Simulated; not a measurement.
# P_i (6-fold void) in BP (F-43m), charge −1, part 2 of 2

How does the lattice of BP (F-43m) respond to P_i (6-fold void) at charge −1, and which states lie at the filling edge? The model is a cell of 54 host atoms with 1 P put in.

Plane-wave PAW DFT, r2SCAN; relaxation and single points of a defect supercell at fixed charge in a uniform background.

So far. Step 2 (Relaxing the atoms, r2SCAN): Among the atoms that came to bonding distance: P38–P2 2.39 Å (from 3.21); P38–P6 2.48 Å (from 3.21).

## Step 3: Levels and charges at this geometry

Level of this step: plane-wave PAW DFT, r2SCAN; single point of a charged defect supercell on the structure relaxed with r2SCAN; PAW set soft_1.

This run also reports how far each state near the gap is spread, and the spin density at the nuclei.

qm1_M2.point/input.yaml

```yaml
crystal:
  checkpoint: "../qm1_M2.relax.run"
  host: checkpoint
total_charge: -1
basis:
  ecutwfc: 500
  xc_grid: 2
hamiltonian:
  xc: r2scan
  pseudopotentials: { kind: paw, paw: { folder: soft_1 } }
kpoints:
  mp_grid: { grid: [2, 2, 2], shift: [0.5, 0.5, 0.5] }
magnetization:
  spin_polarized: true
  initial_magnetization: 2
  spin_locking: { lock_magnetization: hard }
scf:
  occupations: { method: fixed }
  max_iter: 100
output:
  forces: true
  eigenvalues: true
  charged_corrections:
    epsilon: 9.31
    static_epsilon: 9.42
    defect_position: [0.791667, 0.125, 0.291667]
  eigenstates: { localisation: true }
  populations: true
  efg: {}
checkpoint:
  read: "../qm1_M2.relax.run"
  write: "../qm1_M2.point.run"
  compress: false
  write_wavefunctions: false
  write_every: 100000
```

On the command line:

```sh
dft run input.yaml --threads 4 --pin off --max-ram 7536MiB --backend cpu --events-out ev --progress --plain --runs-dir out
```

Numbers of over 12 decimals in the logs are rounded to 6 here.

Log:

```text
[...]
crystal.checkpoint: the structure is that of <dir>, a `relax` run, at its step 19: its result, under r2scan at a charge of -1 e; 55 atoms read, 0 with a starting moment; crystal.structure_sha256 for this input is
[...]
Crystal: 55 atoms, lattice volume = 630.129 Å³
Basis set: ecut = 500 eV, 16049 PW (Γ), exchange–correlation on 144×144×144 points (8 copies of the dense FFT grid, shifted against one another)
Bands: 167, of which v1, the nominal top of the filled ones, is band 111 counted from 1 (110 counted from 0)
Symmetry: 1 space group operations
[...]
k-points: 4 of 8 (time reversal used)
[...]
Stability of the state it starts from, as read at its close in the collinear treatment: not read, because the mixer in use, unlike msr1, does not test its closes by its own steps (another_mixer); its run was given moments
Starting moments: Σ|m| = 2 μB on 55 of 55 sites; this step starts from the density that it was given
[...]
SCF iter   1: F=—  HF=-25490.155872 eV  |F-HF|=—  |Δ(HF+E_count)|=         —  Δρ=5.35e-7 (↑5.32e-7 ↓5.35e-7)  dr2=5.80e-9  dr2_τ=2.30e-11  dr2_m=1.92e-11  M=2.000 μB ∫|m|=2.048 μB  β_m=1.20  ethr=8.28e-12  ⟨swp⟩=3.8  Hψ=3148  notcnv=0
[...]
SCF iter   2: F=-25490.155872 eV  HF=-25490.155872 eV  |F-HF|=1.53e-9  |Δ(HF+E_count)|=   1.25e-9  Δρ=4.07e-7 (↑4.06e-7 ↓4.07e-7)  dr2=3.35e-9  dr2_τ=1.28e-11  dr2_m=1.43e-12  M=2.000 μB ∫|m|=2.048 μB  ethr=2.61e-12  ⟨swp⟩=2.0  Hψ=2256  notcnv=0
SCF 1 converged in 2 iterations: F = -25490.155872 eV  dr2 = 3.35e-9
[...]
this state was not tested for a lower state beside it, because the mixer in use, unlike msr1, does not test its closes by its own steps (another_mixer; see scf.mixing.algorithm and scf.lower_state_search)
SCF converged after 2 iterations
Magnetization: 2.0000 μB (112.0000 up, 110.0000 down)
Absolute magnetization: 2.0498 μB (∫|ρ↑−ρ↓|, with the PAW one-centre terms)
[...]
Per-site moments (μB) at R_I (Å): [(0.00610785, 0.808031), (0.012246, 0.781028), (0.036690, 0.777393), [... 52 left out ...]
Free energy (F): -25490.155872 eV
[...]
Internal energy: -25490.155872 eV  (E = F + TS)
E sigma→0 (E₀):  -25490.155872 eV
Fermi energy:    10.781503 (↑ 11.457644, ↓ 9.736079) eV
[...]
--- Forces (eV/Å), atoms counted from 1 ---
  atom   1  B     -0.00326980     0.00052031     0.00046196
  atom   2  P      0.00212883     0.00495450     0.00302609
  atom   3  B      0.00017529    -0.00150934     0.00143167
  [... 16 atoms left out ...]
  atom  20  P      0.00067267     0.00376852    -0.00121262
  [... 17 atoms left out ...]
  atom  38  P      0.00120283     0.00268889     0.00002479
  atom  39  B     -0.00171990    -0.00111552     0.00019910
  [... 2 atoms left out ...]
  atom  42  P      0.00119743    -0.00196866     0.00483149
  atom  43  B      0.00016184     0.00172652    -0.00012577
  [... 1 atom left out ...]
  atom  45  B     -0.00241771     0.00061750    -0.00037978
  [... 4 atoms left out ...]
  atom  50  P     -0.00019559     0.00197202     0.00055901
  [... 4 atoms left out ...]
  atom  55  P      0.00534403    -0.00141523    -0.00411289
  max |Σ_I F_I| component: 2.62e-3 eV/Å
--- PAW observables at the nuclei: V_zz in 10²¹ V/m², potentials from the cell's mean, atoms counted from 1 ---
  atom   1  B  V_zz =    -0.105164   η = 0.1343   by run symmetry: allowed
            electrostatic potential = -326.084585 V   contact ρ = 485.167732 e/Å³   contact ρ_s (e/Å³): all electrons +0.085843, valence +0.081369
  [... 2 lines on atoms farther from the defect left out ...]
  atom   3  B  V_zz =    +0.504353   η = 0.6479   by run symmetry: allowed
[...]
atom  20  P  V_zz =    -1.822096   η = 0.3796   by run symmetry: allowed
[...]
atom  38  P  V_zz =    -5.862761   η = 0.3044   by run symmetry: allowed
[...]
atom  39  B  V_zz =    +0.139072   η = 0.2603   by run symmetry: allowed
[...]
atom  42  P  V_zz =    +0.824000   η = 0.2460   by run symmetry: allowed
[...]
atom  43  B  V_zz =    -0.096789   η = 0.5550   by run symmetry: allowed
[...]
atom  45  B  V_zz =    -0.272779   η = 0.9997   by run symmetry: allowed
[...]
atom  50  P  V_zz =    -1.513690   η = 0.6855   by run symmetry: allowed
[...]
atom  55  P  V_zz =    +4.675699   η = 0.6194   by run symmetry: allowed
[...]
--- Charged-cell corrections in eV (Makov–Payne, q = -1.000 e, ε = 9.310 of the electrons, 9.420 with the ions) ---
[...]
E_corr1          = +0.260537  (monopole, q²α_M/2εL)
  F Makov-Payne    = n/a  (the rows are of the electrons' constant alone; dft place-levels tells what screens the charge)
[...]
--- Band table (eV; the first three rows and the last of 8) ---
[...]
[... further k-points left out ...]
--- Löwdin populations: 55 sites ---
  site symbol       q [e]    m [muB]
     0      B      3.6538     0.0153
     1      P      4.2568     0.0242
     2      B      3.6649     0.0602
  [... 16 atoms left out ...]
    19      P      4.2645     0.0192
  [... 17 atoms left out ...]
    37      P      4.6564     0.1105
    38      B      3.6639     0.0289
  [... 2 atoms left out ...]
    41      P      4.3291     0.0134
    42      B      3.6551     0.0212
  [... 1 atom left out ...]
    44      B      3.7046     0.0352
  [... 4 atoms left out ...]
    49      P      4.2560     0.0210
  [... 4 atoms left out ...]
    54      P      4.4914     0.5259
  spilling = 0.010058 (of n_electrons = 222.000000)
```

It took 27 s on 4 threads of Intel Xeon 6975P-C (Granite Rapids), shared host; peak memory 3 GiB; 1.7 min of CPU time.

From eigenstates.tsv, first k-point; energies on the run's zero. The participation number counts the atoms that a state is spread over, of 55; bands count from 0.

| spin | band | energy (eV) | occupation | participation | largest share on | share |
| --- | --- | --- | --- | --- | --- | --- |
| down | 104 | 8.306 | 1.00 | 52.6 | B9 | 0.03 |
| down | 105 | 8.401 | 1.00 | 50.9 | B7 | 0.04 |
| down | 106 | 8.756 | 1.00 | 21.2 | P38 | 0.12 |
| down | 107 | 9.055 | 1.00 | 34.3 | P38 | 0.10 |
| down | 108 | 9.205 | 1.00 | 52.8 | B29 | 0.03 |
| down | 109 | 9.425 | 1.00 | 16.7 | P38 | 0.21 |
| down | 110 | 10.105 | 0.00 | 9.4 | P55 | 0.30 |
| down | 111 | 11.155 | 0.00 | 51.7 | P55 | 0.04 |
| down | 112 | 11.382 | 0.00 | 52.3 | P22 | 0.03 |
| down | 113 | 11.435 | 0.00 | 50.4 | B3 | 0.04 |
| down | 114 | 11.543 | 0.00 | 50.4 | P4 | 0.03 |
| up | 106 | 8.538 | 1.00 | 17.0 | P55 | 0.17 |
| up | 107 | 8.943 | 1.00 | 22.5 | P38 | 0.15 |
| up | 108 | 9.104 | 1.00 | 47.6 | P55 | 0.06 |
| up | 109 | 9.293 | 1.00 | 40.4 | P38 | 0.08 |
| up | 110 | 9.429 | 1.00 | 16.5 | P55 | 0.15 |
| up | 111 | 11.043 | 1.00 | 48.7 | P55 | 0.04 |
| up | 112 | 11.308 | 0.00 | 51.6 | P22 | 0.03 |
| up | 113 | 11.361 | 0.00 | 50.6 | B3 | 0.03 |
| up | 114 | 11.463 | 0.00 | 50.6 | P4 | 0.03 |
| up | 115 | 11.588 | 0.00 | 51.1 | B9 | 0.03 |
| up | 116 | 11.645 | 0.00 | 48.2 | B47 | 0.03 |

Under r2SCAN at the first k-point of a 2×2×2 shifted mesh, the highest filled state is spin up, spread over 49 of 55 atoms, and the lowest empty one, 0.94 eV below it, is spin down, spread over 9 of 55 atoms.

Löwdin populations of the atoms near the centre, and their excess over far atoms of the same element, which can also hold differences between inequivalent host sites (the log counts sites from 0):

| atom | distance from the centre (Å) | electrons | excess |
| --- | --- | --- | --- |
| P55 | 0.92 | 4.491 | 0.196 |
| B3 | 1.93 | 3.665 | 0.009 |
| B39 | 1.96 | 3.664 | 0.008 |
| P20 | 1.97 | 4.264 | -0.031 |
| B45 | 1.98 | 3.705 | 0.049 |
| P50 | 2.01 | 4.256 | -0.040 |
| P38 | 2.83 | 4.656 | 0.361 |
| P42 | 2.90 | 4.329 | 0.033 |

The largest moments in the atoms' spheres: P55 0.15, B7 0.04, P38 0.04, B9 0.04, B3 0.04, B27 0.03 μB.

Isotropic hyperfine couplings from the contact spin densities (Fermi contact term with core polarisation, no dipolar part), the largest:

| atom | isotope | distance from the centre (Å) | contact spin density (e/Å³) | A (MHz) |
| --- | --- | --- | --- | --- |
| P55 | 31P | 0.92 | 2.18 | 292.3 |
| P38 | 31P | 2.83 | 0.899 | 120.7 |
| P42 | 31P | 2.90 | 0.514 | 69.0 |
| P52 | 31P | 2.99 | 0.491 | 65.8 |
| P22 | 31P | 2.98 | 0.429 | 57.6 |
| P2 | 31P | 4.83 | 0.410 | 55.0 |
| P20 | 31P | 1.97 | 0.398 | 53.5 |
| P32 | 31P | 3.78 | 0.367 | 49.3 |
| P44 | 31P | 4.89 | 0.356 | 47.8 |
| P24 | 31P | 4.35 | 0.352 | 47.3 |

## Step 4: A twin run

The first relaxation is repeated from undisplaced atoms, with a change in its input.

qm1_M2.try0/input.yaml

```yaml
crystal:
  lattice:
    - [0.0, 2.26818541, 2.26818541]
    - [2.26818541, 0.0, 2.26818541]
    - [2.26818541, 2.26818541, 0.0]
  atoms:
    - { symbol: B, position: [0.0, 0.0, 0.0] }
    - { symbol: P, position: [0.75, 0.75, 0.75] }
  supercell: [3, 3, 3]
  defects:
    - { interstitial: { symbol: P, position: [0.791667, 0.125, 0.291667] } }
total_charge: -1
basis:
  ecutwfc: 500
  xc_grid: 2
hamiltonian:
  xc: r2scan
  pseudopotentials: { kind: paw, paw: { folder: soft_1 } }
kpoints:
  mp_grid: { grid: [2, 2, 2], shift: [0.5, 0.5, 0.5] }
magnetization:
  spin_polarized: true
  initial_magnetization: 2
  spin_locking: { lock_magnetization: hard }
scf:
  occupations: { method: fermi_dirac, width: 0.01 }
  max_iter: 100
output:
  forces: true
  charged_corrections:
    epsilon: 9.31
    static_epsilon: 9.42
    defect_position: [0.791667, 0.125, 0.291667]
relax:
  f_tol: 0.02
  max_steps: 40
  escape_saddle: false
```

Log:

```text
[...]
Warning: the atoms were moved onto the symmetric positions of the space group found under crystal.symmetry.tolerance 1.0e-5 (fractional; [...]
Warning: crystal.symmetry: narrowed to the stabiliser of the k-point mesh — unitary ops 6 → 2; [...]
[...]
Crystal: 55 atoms, lattice volume = 630.129 Å³
Basis set: ecut = 500 eV, 16049 PW (Γ), exchange–correlation on 144×144×144 points (8 copies of the dense FFT grid, shifted against one another)
Bands: 167, of which v1, the nominal top of the filled ones, is band 111 counted from 1 (110 counted from 0)
Symmetry: 2 space group operations
k-points: 3 of 8 (time reversal used)
[...]
Starting moments: Σ|m| = 2 μB on 55 of 55 sites
[...]
SCF iter   1: F=—  HF=-25495.133219 eV  |F-HF|=—  |Δ(HF+E_count)|=         —  Δρ=4.24e-2 (↑4.24e-2 ↓4.22e-2)  dr2=4.93e1  dr2_τ=1.51e0  dr2_m=5.15e-2  M=2.000 μB ∫|m|=2.000 μB  β_m=1.20  ethr=3.10e-3  ⟨swp⟩=8.7  Hψ=5603  notcnv=0  defer=108
[...]
SCF iter  11: F=-25485.248463 eV  HF=-25485.248464 eV  |F-HF|=1.05e-6  |Δ(HF+E_count)|=   2.21e-6  Δρ=7.51e-6 (↑6.91e-6 ↓7.51e-6)  dr2=7.36e-7  dr2_τ=6.63e-8  dr2_m=1.60e-8  M=2.000 μB ∫|m|=2.024 μB  ethr=1.62e-9  ⟨swp⟩=4.0  Hψ=2371  notcnv=0
SCF 1 converged in 11 iterations: F = -25485.248463 eV  dr2 = 7.36e-7
[...]
relax step   1: F+E_penalty+E_count = -25485.24846322 eV  Δ(F+E_penalty+E_count) = +0.000e0 eV  max|allowed force component| = 8.045e0 eV/Å  Δτ_max = 0.0000 Å  (11 SCF iters, dr2 threshold 1.00e-5 eV, accepted)
[...]
relax step   2: F+E_penalty+E_count = -25487.97794563 eV  Δ(F+E_penalty+E_count) = -2.729e0 eV  max|allowed force component| = 3.747e0 eV/Å  Δτ_max = 0.1342 Å  (10 SCF iters, dr2 threshold 1.00e-4 eV, accepted)
[...]
relax step   5: F+E_penalty+E_count = -25489.10298275 eV  Δ(F+E_penalty+E_count) = -2.352e-1 eV  max|allowed force component| = 1.071e0 eV/Å  Δτ_max = 0.2000 Å  (9 SCF iters, dr2 threshold 1.00e-4 eV, accepted)
[...]
relax step  10: F+E_penalty+E_count = -25490.16333922 eV  Δ(F+E_penalty+E_count) = -1.917e-2 eV  max|allowed force component| = 6.355e-2 eV/Å  Δτ_max = 0.0340 Å  (6 SCF iters, dr2 threshold 2.08e-5 eV, accepted)
[...]
relax step  12: F+E_penalty+E_count = -25490.16443609 eV  Δ(F+E_penalty+E_count) = -4.146e-5 eV  max|allowed force component| = 1.287e-2 eV/Å  Δτ_max = 0.0012 Å  (6 SCF iters, accepted)
NSCF: frozen V_eff on 3 k-points
[...]
SCF 13 converged in 2 iterations: F = -25490.164436 eV  dr2 = 3.53e-9
[...]
SCF converged after 2 iterations
[...]
Magnetization: 2.0000 μB (112.0000 up, 110.0000 down)
Absolute magnetization: 2.0662 μB (∫|ρ↑−ρ↓|, with the PAW one-centre terms)
[...]
Per-site moments (μB) at R_I (Å): [(0.00526596, 0.805620), (0.016959, 0.783625), (0.043160, 0.775901), [... 52 left out ...]
Free energy (F): -25490.164436 eV
[...]
Internal energy: -25490.162657 eV  (E = F + TS)
E sigma→0 (E₀):  -25490.163546 eV
Entropy (-TS):   -0.001779 eV (-0.032 meV/atom)
Fermi energy:    10.926011 (↑ 11.383192, ↓ 10.245628) eV
[...]
--- Forces (eV/Å), atoms counted from 1 ---
  atom   1  B     -0.00056272     0.00017295    -0.00029386
  atom   2  P     -0.00047791    -0.00057407    -0.00032954
  atom   3  B      0.00010187    -0.00346057     0.00059960
  [... 16 atoms left out ...]
  atom  20  P      0.00039758     0.00142815    -0.00006937
  [... 1 atom left out ...]
  atom  22  P     -0.00019063    -0.00006893     0.00000115
  [... 15 atoms left out ...]
  atom  38  P     -0.00269761    -0.00269761    -0.01097528
  atom  39  B      0.00069237     0.00069237     0.00489453
  [... 1 atom left out ...]
  atom  41  B      0.00030488     0.00030488    -0.00058185
  [... 3 atoms left out ...]
  atom  45  B     -0.00346057     0.00010187     0.00059960
  [... 4 atoms left out ...]
  atom  50  P      0.00142815     0.00039758    -0.00006937
  [... 1 atom left out ...]
  atom  52  P     -0.00006893    -0.00019063     0.00000115
  [... 2 atoms left out ...]
  atom  55  P      0.00463115     0.00463115     0.01288983
  max |Σ_I F_I| component: 1.27e-3 eV/Å
--- Charged-cell corrections in eV (Makov–Payne, q = -1.000 e, ε = 9.420) ---
[...]
E_corr1          = +0.257494  (monopole, q²α_M/2εL)
[...]
--- Band table (eV; the first three rows and the last of 6) ---
[...]
[... further k-points left out ...]
--- Relaxed structure (12 steps of the walk, 12 accepted, 0 SCFs on fresh bases) ---
  F+E_penalty+E_count = -25490.16443609 eV   max|allowed force component| = 1.287e-2 eV/Å
  atoms:
    - { symbol: B, position: [-0.001119, -0.003218, 0.004319] }
    - { symbol: P, position: [0.253644, 0.249655, 0.250392] }
    - { symbol: B, position: [-0.002545, -0.034959, 0.352788] }
    [... 16 atoms left out ...]
    - { symbol: P, position: [0.565608, 0.248942, 0.255212] }
    [... 1 atom left out ...]
    - { symbol: P, position: [0.576205, 0.245892, 0.590865] }
    [... 15 atoms left out ...]
    - { symbol: P, position: [0.977082, 0.310415, 0.190626] }
    - { symbol: B, position: [0.660812, -0.005854, 0.337848] }
    [... 1 atom left out ...]
    - { symbol: B, position: [0.662416, -0.004251, 0.671756] }
    [... 3 atoms left out ...]
    - { symbol: B, position: [0.631708, 0.330788, 0.352788] }
    [... 4 atoms left out ...]
    - { symbol: P, position: [0.915608, 0.898942, 0.255212] }
    [... 1 atom left out ...]
    - { symbol: P, position: [0.912559, 0.909538, 0.590865] }
    [... 2 atoms left out ...]
    - { symbol: P, position: [0.839750, 0.173084, 0.268486] }
```

Run time: 3.9 min. Hardware: 4 threads; peak memory 3 GiB.

The change under test: symmetric start. Keys that steer the run, such as step limits, occupations and the start, can differ too, as the input shows.

Step by step:

| step | energy less that of the first step (eV) | largest force component (eV/Å) |
| --- | --- | --- |
| 1 | 0.0000 | 8.0446 |
| 2 | -2.7295 | 3.7468 |
| 3 | -3.3561 | 1.7611 |
| 4 | -3.6194 | 0.9667 |
| 5 | -3.8545 | 1.0713 |
| 6 | -4.1440 | 2.4750 |
| 7 | -4.4309 | 1.7283 |
| 8 | -4.8609 | 0.6288 |
| 9 | -4.8957 | 0.3965 |
| 10 | -4.9149 | 0.0635 |
| 11 | -4.9159 | 0.0201 |
| 12 | -4.9160 | 0.0129 |

The atoms that moved most (Å):

| atom | dx | dy | dz | length |
| --- | --- | --- | --- | --- |
| P38 | 0.007 | 0.007 | 0.822 | 0.822 |
| P55 | 0.169 | 0.169 | 0.654 | 0.697 |
| B7 | -0.112 | -0.112 | 0.273 | 0.316 |
| B3 | -0.105 | 0.115 | -0.255 | 0.299 |
| B45 | 0.115 | -0.105 | -0.255 | 0.299 |
| B9 | 0.118 | 0.118 | 0.147 | 0.223 |
| P50 | -0.085 | 0.028 | -0.128 | 0.156 |
| P20 | 0.028 | -0.085 | -0.128 | 0.156 |

With the change (symmetric start) the relaxation ends 0.009 eV below the first, level with it.

## Step 5: Outcome

| Quantity | Value |
| --- | --- |
| charge | −1 |
| total moment | 2.00 μB, locked in the input |
| energy over the lowest state of this charge, uncorrected | 1.10 eV |
| energy gained in the first finished relaxation of this state as set up | 5.89 eV, from the start as set up |
| largest displacement from the places given at the start | 1.08 Å |
| neighbours of P55 | B 1.83, B 1.88, P 1.97, P 2.55, P 2.63, B 2.64 Å |
| highest filled state at the first k-point | spin up, spread over 49 of 55 atoms |
| lowest empty state at the first k-point | 0.94 eV below it, spin down, spread over 9 of 55 atoms |

At charge −1 the cell relaxes by 5.89 eV from its start (a figure that depends in part on that start) in its first finished relaxation; after the last one (r2SCAN) atoms stand up to 1.08 Å from the places given at the start; at the first k-point the highest filled state is spread over 49 of 55 atoms and the lowest empty one lies 0.94 eV below it. Another run of this charge, with another spin or start, lies 1.10 eV lower under r2SCAN at a 2×2×2 shifted mesh, so this is not the ground state. The energy fell by 5.890 eV from the randomly displaced start; against the sites as typed, P38 ends farthest off, by 1.08 Å, once the mean shift is taken out. P55 ends 0.92 Å from where it was put, so the defect's name tells the start alone. Under r2SCAN the spin or a carrier reads as spread out; as far as it is, those hyperfine couplings shrink as the cell grows and aren't those of a centre alone. With the change (symmetric start) the relaxation ends 0.009 eV below the first, level with it. Limits: r2SCAN makes the gap too small and tends to spread out bound carriers.

[Logs are printed without paths, hosts, clocks, repeated set-up lines and the standing remarks that a program may print on its own settings, such as how far it seeks lower states.]

[Hosts, paths, dates, database ids (printed as entryN), source tags and the programs' standing remarks are cut or masked in the printed files.]

[A defect's name tells the site on which it was built; relaxed atoms can leave that site.]

[For some hosts the program warned that the k-mesh of the response run may be too coarse for force constants and the static dielectric constant; such warnings are not shown here.]
